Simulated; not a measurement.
## B_O (0) in a 80-atom cell of Al2O3 (R-3c)

Wanted: the geometry of B_O at charge 0 in Al2O3 (R-3c), and the states that it brings. We take a cell of 80 host atoms with 1 O taken out and 1 B put in.

Main program and level: unnamed code; plane-wave PAW DFT, PBEsol; relaxation and single points of a defect supercell.

## (1) The starting structure

The cell holds 80 atoms: 32 Al, 47 O and 1 B. Cell: a = 10.278 Å, b = 10.278 Å, c = 10.278 Å, α = 55.3°, β = 55.3°, γ = 55.3°. It derives from Al2O3 (space group R-3c). Nearest the centre at fractional (0.625, 0.278, 0.472): B49 at 0.00 Å, Al2 at 1.86 Å, Al41 at 1.86 Å, Al53 at 1.97 Å, Al54 at 1.97 Å, O16 at 2.53 Å, O80 at 2.53 Å, O58 at 2.62 Å.

The host's dielectric constants go in as inputs: (3.29, 3.29, 3.26) for the electrons alone, (9.66, 9.66, 11.75) with the ions, from a response run on this crystal (DFPT, PBEsol) at that run's own cell.

The cell's shortest repeat is 9.5 Å.

Spin is on, and the cell's moment is fixed at 1 μB.

## (2) Relaxing the atoms, PBEsol

Random displacements of about 0.05 Å break the site symmetry at the start, so that the relaxation can reach a distorted minimum if there is one. Forces are taken at one point at (¼, ¼, ¼). The electron count is odd, so at least one spin is unpaired; this run locks the moment at 1 μB.

Contents of q0_M1.relax/input.yaml:

```yaml
crystal:
  lattice:
    - [4.77330533, 2.75586912, 8.67524507]
    - [-4.77330533, 2.75586912, 8.67524507]
    - [0.0, -5.51173823, 8.67524507]
  atoms:
    - { symbol: Al, position: [0.3239766, 0.3239766, 0.3239766] }
    - { symbol: Al, position: [0.4260234, 0.4260234, 0.4260234] }
    - { symbol: Al, position: [0.0739766, 0.0739766, 0.0739766] }
    - { symbol: Al, position: [0.1760234, 0.1760234, 0.1760234] }
    - { symbol: O, position: [0.22208415, 0.02791585, 0.375] }
    - { symbol: O, position: [0.47208415, 0.125, 0.27791585] }
    - { symbol: O, position: [0.02791585, 0.375, 0.22208415] }
    - { symbol: O, position: [0.375, 0.22208415, 0.02791585] }
    - { symbol: O, position: [0.125, 0.27791585, 0.47208415] }
    - { symbol: O, position: [0.27791585, 0.47208415, 0.125] }
    - { symbol: Al, position: [0.3239766, 0.3239766, 0.8239766] }
    - { symbol: Al, position: [0.4260234, 0.4260234, 0.9260234] }
    - { symbol: Al, position: [0.0739766, 0.0739766, 0.5739766] }
    - { symbol: Al, position: [0.1760234, 0.1760234, 0.6760234] }
    - { symbol: O, position: [0.22208415, 0.02791585, 0.875] }
    - { symbol: O, position: [0.47208415, 0.125, 0.77791585] }
    - { symbol: O, position: [0.02791585, 0.375, 0.72208415] }
    - { symbol: O, position: [0.375, 0.22208415, 0.52791585] }
    - { symbol: O, position: [0.125, 0.27791585, 0.97208415] }
    - { symbol: O, position: [0.27791585, 0.47208415, 0.625] }
    - { symbol: Al, position: [0.3239766, 0.8239766, 0.3239766] }
    - { symbol: Al, position: [0.4260234, 0.9260234, 0.4260234] }
    - { symbol: Al, position: [0.0739766, 0.5739766, 0.0739766] }
    - { symbol: Al, position: [0.1760234, 0.6760234, 0.1760234] }
    - { symbol: O, position: [0.22208415, 0.52791585, 0.375] }
    - { symbol: O, position: [0.47208415, 0.625, 0.27791585] }
    - { symbol: O, position: [0.02791585, 0.875, 0.22208415] }
    - { symbol: O, position: [0.375, 0.72208415, 0.02791585] }
    - { symbol: O, position: [0.125, 0.77791585, 0.47208415] }
    - { symbol: O, position: [0.27791585, 0.97208415, 0.125] }
    - { symbol: Al, position: [0.3239766, 0.8239766, 0.8239766] }
    - { symbol: Al, position: [0.4260234, 0.9260234, 0.9260234] }
    - { symbol: Al, position: [0.0739766, 0.5739766, 0.5739766] }
    - { symbol: Al, position: [0.1760234, 0.6760234, 0.6760234] }
    - { symbol: O, position: [0.22208415, 0.52791585, 0.875] }
    - { symbol: O, position: [0.47208415, 0.625, 0.77791585] }
    - { symbol: O, position: [0.02791585, 0.875, 0.72208415] }
    - { symbol: O, position: [0.375, 0.72208415, 0.52791585] }
    - { symbol: O, position: [0.125, 0.77791585, 0.97208415] }
    - { symbol: O, position: [0.27791585, 0.97208415, 0.625] }
    - { symbol: Al, position: [0.8239766, 0.3239766, 0.3239766] }
    - { symbol: Al, position: [0.9260234, 0.4260234, 0.4260234] }
    - { symbol: Al, position: [0.5739766, 0.0739766, 0.0739766] }
    - { symbol: Al, position: [0.6760234, 0.1760234, 0.1760234] }
    - { symbol: O, position: [0.72208415, 0.02791585, 0.375] }
    - { symbol: O, position: [0.97208415, 0.125, 0.27791585] }
    - { symbol: O, position: [0.52791585, 0.375, 0.22208415] }
    - { symbol: O, position: [0.875, 0.22208415, 0.02791585] }
    - { symbol: B, position: [0.625, 0.27791585, 0.47208415] }
    - { symbol: O, position: [0.77791585, 0.47208415, 0.125] }
    - { symbol: Al, position: [0.8239766, 0.3239766, 0.8239766] }
    - { symbol: Al, position: [0.9260234, 0.4260234, 0.9260234] }
    - { symbol: Al, position: [0.5739766, 0.0739766, 0.5739766] }
    - { symbol: Al, position: [0.6760234, 0.1760234, 0.6760234] }
    - { symbol: O, position: [0.72208415, 0.02791585, 0.875] }
    - { symbol: O, position: [0.97208415, 0.125, 0.77791585] }
    - { symbol: O, position: [0.52791585, 0.375, 0.72208415] }
    - { symbol: O, position: [0.875, 0.22208415, 0.52791585] }
    - { symbol: O, position: [0.625, 0.27791585, 0.97208415] }
    - { symbol: O, position: [0.77791585, 0.47208415, 0.625] }
    - { symbol: Al, position: [0.8239766, 0.8239766, 0.3239766] }
    - { symbol: Al, position: [0.9260234, 0.9260234, 0.4260234] }
    - { symbol: Al, position: [0.5739766, 0.5739766, 0.0739766] }
    - { symbol: Al, position: [0.6760234, 0.6760234, 0.1760234] }
    - { symbol: O, position: [0.72208415, 0.52791585, 0.375] }
    - { symbol: O, position: [0.97208415, 0.625, 0.27791585] }
    - { symbol: O, position: [0.52791585, 0.875, 0.22208415] }
    - { symbol: O, position: [0.875, 0.72208415, 0.02791585] }
    - { symbol: O, position: [0.625, 0.77791585, 0.47208415] }
    - { symbol: O, position: [0.77791585, 0.97208415, 0.125] }
    - { symbol: Al, position: [0.8239766, 0.8239766, 0.8239766] }
    - { symbol: Al, position: [0.9260234, 0.9260234, 0.9260234] }
    - { symbol: Al, position: [0.5739766, 0.5739766, 0.5739766] }
    - { symbol: Al, position: [0.6760234, 0.6760234, 0.6760234] }
    - { symbol: O, position: [0.72208415, 0.52791585, 0.875] }
    - { symbol: O, position: [0.97208415, 0.625, 0.77791585] }
    - { symbol: O, position: [0.52791585, 0.875, 0.72208415] }
    - { symbol: O, position: [0.875, 0.72208415, 0.52791585] }
    - { symbol: O, position: [0.625, 0.77791585, 0.97208415] }
    - { symbol: O, position: [0.77791585, 0.97208415, 0.625] }
  host:
    repeats: [2, 2, 2]
    atoms:
      - { symbol: Al, position: [0.6479532, 0.6479532, 0.6479532] }
      - { symbol: Al, position: [0.8520468, 0.8520468, 0.8520468] }
      # ... 8 more atoms of the perfect host
basis:
  ecutwfc: 420
  xc_grid: 2
hamiltonian:
  xc: pbesol
  pseudopotentials: { kind: paw, paw: { folder: soft_1 }, xc_functional: pbe }
kpoints:
  mp_grid: { grid: [1, 1, 1], shift: [0.25, 0.25, 0.25] }
magnetization:
  spin_polarized: true
  initial_magnetization: 1
  spin_locking: { lock_magnetization: hard }
scf:
  occupations: { method: fixed }
  max_iter: 60
output:
  forces: true
  charged_corrections:
    epsilon: [3.29, 3.29, 3.26]
    static_epsilon: [9.66, 9.66, 11.75]
    defect_position: [0.625, 0.277916, 0.472084]
relax:
  f_tol: 0.02
  max_steps: 80
  random_displacement: { amplitude: 0.05, seed: 8206 }
checkpoint:
  write: "../q0_M1.relax.run"
  compress: false
  write_wavefunctions: true
  write_every: 100000
```

Started as:

```bash
> dft run input.yaml --threads 4 --pin off --max-ram 7536MiB --backend cpu --events-out ev --progress --plain --runs-dir out
```

Numbers of over 12 decimals in the logs are rounded to 6 here.

The program printed:

```text
[... repeated set-up lines and file paths are left out, and long positions are rounded to six places ...]
Engine: dft, aarch64-unknown-linux-gnu
Pseudopotentials: kind: paw
Pseudopotential: Al, paw, valence charge 3, recommended cutoff 420 eV (normal), soft_1/Al.paw
Pseudopotential: O, paw, valence charge 6, recommended cutoff 420 eV (normal), soft_1/O.paw
Pseudopotential: B, paw, valence charge 3, recommended cutoff 420 eV (normal), soft_1/B.paw
Functional definition: PBEsol
  exchange = pbesol_x
  correlation = pbesol_c
Crystal: 80 atoms, lattice volume = 684.717 Å³
Basis set: ecut = 420 eV, 13355 PW (Γ), exchange–correlation on 144×144×144 points (8 copies of the dense FFT grid, shifted against one another)
Bands: 271, of which v1, the nominal top of the filled ones, is band 191 counted from 1 (190 counted from 0)
Symmetry: 1 space group operations
k-points: 1
Non-local potential: Al, projectors of the file, l = 0: 2, l = 1: 2, l = 2: 1
Non-local potential: O, projectors of the file, l = 0: 2, l = 1: 2, l = 2: 1
Non-local potential: B, projectors of the file, l = 0: 2, l = 1: 2, l = 2: 1
PAW form: soft (Blöchl's): semilocal exchange-correlation on the pseudo side does not see the compensation charge
PAW frozen core: Al, regenerated for the run's functional, and the local potential with it (the file was generated under x = pbe(κ = 0.804, μ = 0.219515), c = pbe(β = 0.066725))
PAW frozen core: O, regenerated for the run's functional, and the local potential with it (the file was generated under x = pbe(κ = 0.804, μ = 0.219515), c = pbe(β = 0.066725))
PAW frozen core: B, regenerated for the run's functional, and the local potential with it (the file was generated under x = pbe(κ = 0.804, μ = 0.219515), c = pbe(β = 0.066725))
PAW one-centre angular grid: Al, 110 points (default); XC on 64 Gauss nodes
PAW one-centre angular grid: O, 110 points (default); XC on 64 Gauss nodes
PAW one-centre angular grid: B, 110 points (default); XC on 64 Gauss nodes
Initial density: superposition of atomic densities (chi_scale 0.1, normalization cell, long waves kept (reshape's long-wave potential 0.37 eV rms))
Starting moments: Σ|m| = 1 μB on 80 of 80 sites
Initial wavefunctions: pseudopotential atomic-orbital guess
Functional: x = pbesol(κ = 0.804, μ = 0.123457), c = pbesol(β = 0.046)
SCF iter   1: F=—  HF=-43439.259125 eV  |F-HF|=—  |Δ(HF+E_count)|=         —  Δρ=5.87e-2 (↑5.87e-2 ↓5.72e-2)  dr2=9.76e1  dr2_m=1.12e-1  M=1.000 μB ∫|m|=1.010 μB  β_m=0.30  ethr=3.10e-3  ⟨swp⟩=5.0  Hψ=1674  notcnv=0  defer=156
preconditioner: auto → Resta (q_TF=auto, 2.474 Å⁻¹)  ε∞=3.4  [insulator: Δε(μ)=0.127 eV  Ē_g=18.011 eV  n_scr=174 (ndim 8)  ℏωp=27.7 eV  f_vac=0.000  ε∞_Penn≈3.4]
spin=Collinear: Resta preconditioning applied to the charge; magnetization (m = ρ↑ − ρ↓) channel mixes plain (no charge-response kernel on spin).
SCF iter   2: F=—  HF=-43418.982563 eV  |F-HF|=—  |Δ(HF+E_count)|=    2.03e1  Δρ=3.03e-2 (↑3.03e-2 ↓2.93e-2)  dr2=2.70e1  dr2_m=1.14e-1  M=1.000 μB ∫|m|=1.028 μB  β_m=0.45  ethr=3.10e-3  ⟨swp⟩=3.0  Hψ=906  notcnv=0  defer=156
SCF iter   3: F=—  HF=-43411.527173 eV  |F-HF|=—  |Δ(HF+E_count)|=    7.46e0  Δρ=1.20e-2 (↑1.20e-2 ↓1.16e-2)  dr2=2.20e0  dr2_m=2.05e-2  M=1.000 μB ∫|m|=1.097 μB  β_m=0.68  ethr=3.10e-3  ⟨swp⟩=3.0  Hψ=812  notcnv=0  defer=157
SCF iter   4: F=—  HF=-43411.135452 eV  |F-HF|=—  |Δ(HF+E_count)|=   3.92e-1  Δρ=2.55e-3 (↑2.26e-3 ↓2.55e-3)  dr2=1.60e-1  dr2_m=9.98e-4  M=1.000 μB ∫|m|=1.075 μB  β_m=0.61  ethr=5.78e-4  ⟨swp⟩=3.5  Hψ=880  notcnv=0  defer=157
SCF iter   5: F=—  HF=-43411.104936 eV  |F-HF|=—  |Δ(HF+E_count)|=   3.05e-2  Δρ=9.42e-4 (↑7.85e-4 ↓9.42e-4)  dr2=2.23e-2  dr2_m=2.85e-4  M=1.000 μB ∫|m|=1.072 μB  β_m=0.81  ethr=4.21e-5  ⟨swp⟩=3.5  Hψ=863  notcnv=0  defer=157
SCF iter   6: F=—  HF=-43411.105612 eV  |F-HF|=—  |Δ(HF+E_count)|=   6.76e-4  Δρ=4.45e-4 (↑4.45e-4 ↓4.42e-4)  dr2=4.18e-3  dr2_m=2.34e-5  M=1.000 μB ∫|m|=1.066 μB  β_m=0.70  ethr=5.86e-6  ⟨swp⟩=3.0  Hψ=686  notcnv=0  defer=157
SCF iter   7: F=—  HF=-43411.105377 eV  |F-HF|=—  |Δ(HF+E_count)|=   2.36e-4  Δρ=1.03e-4 (↑1.02e-4 ↓1.03e-4)  dr2=1.97e-4  dr2_m=7.91e-6  M=1.000 μB ∫|m|=1.067 μB  β_m=0.85  ethr=1.10e-6  ⟨swp⟩=2.0  Hψ=848  notcnv=0  defer=157
SCF iter   8: F=—  HF=-43411.105530 eV  |F-HF|=—  |Δ(HF+E_count)|=   1.53e-4  Δρ=9.67e-5 (↑9.67e-5 ↓7.31e-5)  dr2=1.26e-4  dr2_m=7.29e-6  M=1.000 μB ∫|m|=1.068 μB  β_m=0.72  ethr=5.17e-8  ⟨swp⟩=2.0  Hψ=763  notcnv=0  defer=157
SCF iter   9: F=—  HF=-43411.105527 eV  |F-HF|=—  |Δ(HF+E_count)|=   3.31e-6  Δρ=4.13e-5 (↑3.89e-5 ↓4.13e-5)  dr2=2.48e-6  dr2_m=9.45e-6  M=1.000 μB ∫|m|=1.069 μB  β_m=0.86  ethr=2.62e-9  ⟨swp⟩=2.0  Hψ=1629  notcnv=0
SCF iter  10: F=—  HF=-43411.105563 eV  |F-HF|=—  |Δ(HF+E_count)|=   3.68e-5  Δρ=5.23e-5 (↑5.23e-5 ↓4.83e-5)  dr2=8.34e-7  dr2_m=1.57e-5  M=1.000 μB ∫|m|=1.071 μB  β_m=0.93  ethr=6.51e-10  ⟨swp⟩=4.0  Hψ=1363  notcnv=0
SCF iter  11: F=-43411.105862 eV  HF=-43411.105787 eV  |F-HF|=7.44e-5  |Δ(HF+E_count)|=   2.24e-4  Δρ=1.01e-4 (↑9.08e-5 ↓1.01e-4)  dr2=1.44e-5  dr2_m=5.33e-5  M=1.000 μB ∫|m|=1.081 μB  β_m=0.96  ethr=2.19e-10  ⟨swp⟩=5.0  Hψ=1604  notcnv=0  recentre
[...]
SCF iter  28: F=-43411.125410 eV  HF=-43411.125409 eV  |F-HF|=4.18e-7  |Δ(HF+E_count)|=   7.60e-7  Δρ=6.82e-6 (↑6.61e-6 ↓6.82e-6)  dr2=3.36e-8  dr2_m=2.73e-7  M=1.000 μB ∫|m|=1.515 μB  β_m=0.68  ethr=5.61e-11  ⟨swp⟩=4.0  Hψ=1367  notcnv=0
SCF iter  29: F=-43411.125410 eV  HF=-43411.125410 eV  |F-HF|=8.76e-8  |Δ(HF+E_count)|=   1.03e-6  Δρ=2.98e-6 (↑2.98e-6 ↓2.96e-6)  dr2=2.59e-9  dr2_m=5.48e-8  M=1.000 μB ∫|m|=1.514 μB  ethr=8.81e-12  ⟨swp⟩=3.0  Hψ=1218  notcnv=0
at 9 of the mixer's solves, the last at iteration 21, it left a direction of its history that read negative out of its fit and stepped the other way along it
SCF 1 converged in 29 iterations: F = -43411.125410 eV  dr2 = 2.59e-9
  greatest PAW one-centre occupation: 0.859 electrons in one spin orbital (limit 2), on the O atom at site 79 (counted from 0), in its partial waves of l = 0
relax step   1: F+E_penalty+E_count = -43411.12541048 eV  Δ(F+E_penalty+E_count) = +0.000e0 eV  max|allowed force component| = 2.993e0 eV/Å  Δτ_max = 0.0000 Å  (29 SCF iters, dr2 threshold 1.00e-5 eV, accepted)
[...]
relax step   2: F+E_penalty+E_count = -43412.80592304 eV  Δ(F+E_penalty+E_count) = -1.681e0 eV  max|allowed force component| = 1.920e0 eV/Å  Δτ_max = 0.0783 Å  (11 SCF iters, dr2 threshold 1.00e-4 eV, accepted)
relax step   3: F+E_penalty+E_count = -43413.79727361 eV  Δ(F+E_penalty+E_count) = -9.914e-1 eV  max|allowed force component| = 4.683e-1 eV/Å  Δτ_max = 0.2000 Å  (9 SCF iters, dr2 threshold 1.00e-4 eV, accepted)
relax step   4: F+E_penalty+E_count = -43413.85562406 eV  Δ(F+E_penalty+E_count) = -5.835e-2 eV  max|allowed force component| = 2.052e-1 eV/Å  Δτ_max = 0.0784 Å  (5 SCF iters, dr2 threshold 1.37e-5 eV, accepted)
relax step   5: F+E_penalty+E_count = -43413.86327086 eV  Δ(F+E_penalty+E_count) = -7.647e-3 eV  max|allowed force component| = 4.280e-2 eV/Å  Δτ_max = 0.0150 Å  (6 SCF iters, dr2 threshold 2.63e-6 eV, accepted)
[...]
relax step   6: F+E_penalty+E_count = -43413.86380370 eV  Δ(F+E_penalty+E_count) = -5.328e-4 eV  max|allowed force component| = 5.881e-3 eV/Å  Δτ_max = 0.0055 Å  (8 SCF iters, accepted)
NSCF: frozen V_eff on 1 k-points
the band table was solved once a step of the walk had ended and its energy, with any forces and stress, was formed, with the checks that follow a solve (2810 applications of the Hamiltonian). They found nothing against the state; [...]
SCF converged after 8 iterations
Stability checked in part: among states of this total moment the steps that led to this state did not find it unstable. No probe was made; neither looks for a lower state of another moment (fixed_total_moment; see scf.lower_state_search)
Magnetization: 1.0000 μB (191.0000 up, 190.0000 down)
Absolute magnetization: 1.0706 μB (∫|ρ↑−ρ↓|, with the PAW one-centre terms)
Spin contamination: 0.0028 ħ² per cell (⟨S²⟩ above its minimum at these occupations)
Per-site moments (μB) at R_I (Å): [(3.596250553842215e-5, 0.755275), (0.00789705, 0.762093), (-1.1110721439827778e-5, 0.766049), [... 77 left out ...]
Free energy (F): -43413.863804 eV
Harris-Foulkes:  -43413.863804 eV  (|F-HF|=6.26e-10)
Internal energy: -43413.863804 eV  (E = F + TS)
E sigma→0 (E₀):  -43413.863804 eV
Fermi energy:    10.165132 (↑ 10.165132, ↓ 10.104604) eV
--- Per-component energies (eV) ---
  E_band       = 468.016459
  E_kinetic    = 8978.540087
  E_local      = -15569.580460  (includes V_loc(G=0)·N_el)
  E_nonlocal   = 2789.581260
  E_hartree    = 5909.804358
  E_xc         = -4642.992246
  E_vxc        = -5363.271762  (∫ρ·V_xc dr)
  E_paw        = -22098.860683  (= ΣΔE_a)
  E_vpaw       = -2186.898694  (= ΣTr[D̂ρ^β])
  E_aug_tail   = 0.037253  (compensation charges beyond the density's cutoff)
  E_ewald      = -18782.679065
  E_core_change = 2.285693  (= ΣΔE_core)
  E_smearing   = -0.000000  (= −TS)
  E_closure    = -0.000000  (closes the sum)
  Σ components = -43413.863804   (vs F -43413.863804, Δ=0.00e0)
--- Forces (eV/Å), atoms counted from 1 ---
  atom   1  Al    -0.00013772    -0.00348590    -0.00105744
  atom   2  Al     0.00291796    -0.00588064    -0.00331316
  [... 13 atoms left out ...]
  atom  16  O      0.00023388    -0.00011675     0.00035146
  [... 1 atom left out ...]
  atom  18  O     -0.00308087     0.00212934    -0.00162633
  [... 22 atoms left out ...]
  atom  41  Al     0.00357464    -0.00322559     0.00184037
  [... 3 atoms left out ...]
  atom  45  O      0.00154956    -0.00078604     0.00046413
  [... 3 atoms left out ...]
  atom  49  B     -0.00169289     0.00446898     0.00013969
  [... 3 atoms left out ...]
  atom  53  Al     0.00036860    -0.00043328    -0.00306370
  atom  54  Al    -0.00046432    -0.00060889     0.00310044
  [... 3 atoms left out ...]
  atom  58  O     -0.00148854     0.00313103     0.00044808
  [... 21 atoms left out ...]
  atom  80  O     -0.00008711     0.00008831    -0.00076089
  max |Σ_I F_I| component: 5.06e-6 eV/Å
--- Band table (eV) ---
  k-point 0 ↑: bands = ["-11.5678", "-11.0472", "-10.6338", "-10.6144", [... 263 left out ...] "20.5284", "20.5544", "20.5909", "20.6373"]
  k-point 0 ↓: bands = ["-11.5635", "-11.0421", "-10.6311", "-10.6126", [... 263 left out ...] "20.5442", "20.5700", "20.6027", "20.6471"]
--- Relaxed structure (6 steps of the walk, 6 accepted, 0 SCFs on fresh bases) ---
  F+E_penalty+E_count = -43413.86380370 eV   max|allowed force component| = 5.881e-3 eV/Å
  atoms:
    - { symbol: Al, position: [0.321684, 0.320433, 0.324323] }
    - { symbol: Al, position: [0.403694, 0.435089, 0.425697] }
    [... 13 atoms left out ...]
    - { symbol: O, position: [0.469505, 0.120170, 0.783505] }
    [... 1 atom left out ...]
    - { symbol: O, position: [0.362317, 0.220108, 0.530445] }
    [... 22 atoms left out ...]
    - { symbol: Al, position: [0.846337, 0.325003, 0.315708] }
    [... 3 atoms left out ...]
    - { symbol: O, position: [0.716243, 0.039432, 0.380023] }
    [... 3 atoms left out ...]
    - { symbol: B, position: [0.624962, 0.294656, 0.456198] }
    [... 3 atoms left out ...]
    - { symbol: Al, position: [0.555149, 0.077666, 0.584969] }
    - { symbol: Al, position: [0.694946, 0.165736, 0.673051] }
    [... 3 atoms left out ...]
    - { symbol: O, position: [0.887769, 0.220273, 0.530616] }
    [... 21 atoms left out ...]
    - { symbol: O, position: [0.780557, 0.967215, 0.630546] }
```

Elapsed: 3.3 min, on 4 threads of Arm Neoverse V1, shared host; peak memory 2.3 GiB.

Relaxation path:

```csv
step,energy less that of the first step (eV),largest force component (eV/Å)
1,0.0000,2.9928
2,-1.6805,1.9203
3,-2.6719,0.4683
4,-2.7302,0.2052
5,-2.7379,0.0428
6,-2.7384,0.0059
```

The atoms that moved most (Å, from the sites as typed, ahead of the random displacement, the mean shift of all atoms taken out):

```csv
atom,dx,dy,dz,length
Al2,-0.150,-0.031,-0.124,0.197
Al41,0.102,0.114,0.125,0.197
B49,-0.080,0.138,0.001,0.159
Al54,0.139,0.044,0.043,0.152
Al53,-0.108,-0.098,-0.042,0.152
O58,0.069,0.019,0.112,0.133
O18,-0.051,-0.050,-0.112,0.133
O57,0.048,0.068,-0.087,0.120
```

The largest force component ends at 0.0059 eV/Å, within the tolerance of 0.02 eV/Å. The energy fell by 2.74 eV, counted from the randomly displaced start.

Neighbours of B49 at the end:

```csv
atom,distance (Å)
Al2,1.979
Al41,1.979
Al54,2.150
Al53,2.150
O57,2.658
O45,2.660
O65,2.714
O47,2.715
O16,2.715
O80,2.716
```

(Continued in part 2 of 2.)

[Logs are printed without paths, hosts, clocks, repeated set-up lines and the standing remarks that a program may print on its own settings, such as how far it seeks lower states.]

[Hosts, paths, dates, database ids (printed as entryN), source tags and the programs' standing remarks are cut or masked in the printed files.]

[A defect's name tells the site on which it was built; relaxed atoms can leave that site.]

[For some hosts the program warned that the k-mesh of the response run may be too coarse for force constants and the static dielectric constant; such warnings are not shown here.]
